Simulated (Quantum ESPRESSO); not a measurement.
Entries from a set of simulations; values are calculated unless marked as measured.

```
! title: BaHfO3 (Pm-3m): cell and dielectric tensors by ph.x
! method: Quantum ESPRESSO plane-wave DFT, PBEsol, GBRV 1.5 PBEsol potentials; DFPT dielectric tensors, Born charges and zone-centre modes of the host (and 1 further level or step)
! program: Quantum ESPRESSO 7.5
! settings of one run: pp set GBRV 1.5 PBEsol, k points 6x6x6 Gamma-centred, cutoff 544.228 eV, 24 bands, valence O: 6.0, Ba: 10.0, Hf: 12.0 e, potential kinds O: us, Ba: us, Hf: us, cell from relaxed with Quantum ESPRESSO at this level in an earlier run
! cost: 2 runs, 6.2 min in all on 4 MPI ranks of Arm Neoverse V1, shared host (the runs of this entry)
! electronic dielectric constant, mean: 4.71
! static dielectric constant, mean: 39.94
! lowest optical mode: 107 cm⁻¹
! highest optical mode without the long-range field: 529 cm⁻¹
CELL_PARAMETERS angstrom
4.15539 0.00000 0.00000
0.00000 4.15539 0.00000
0.00000 0.00000 4.15539
ATOMIC_POSITIONS crystal
Ba 0.00000 0.00000 0.00000
Hf 0.50000 0.50000 0.50000
O 0.50000 0.50000 0.00000
O 0.00000 0.50000 0.50000
O 0.50000 0.00000 0.50000
```

[Logs are printed without paths, hosts, clocks, repeated set-up lines and the standing remarks that a program may print on its own settings, such as how far it seeks lower states.]

[Hosts, paths, dates, database ids (printed as entryN), source tags and the programs' standing remarks are cut or masked in the printed files.]
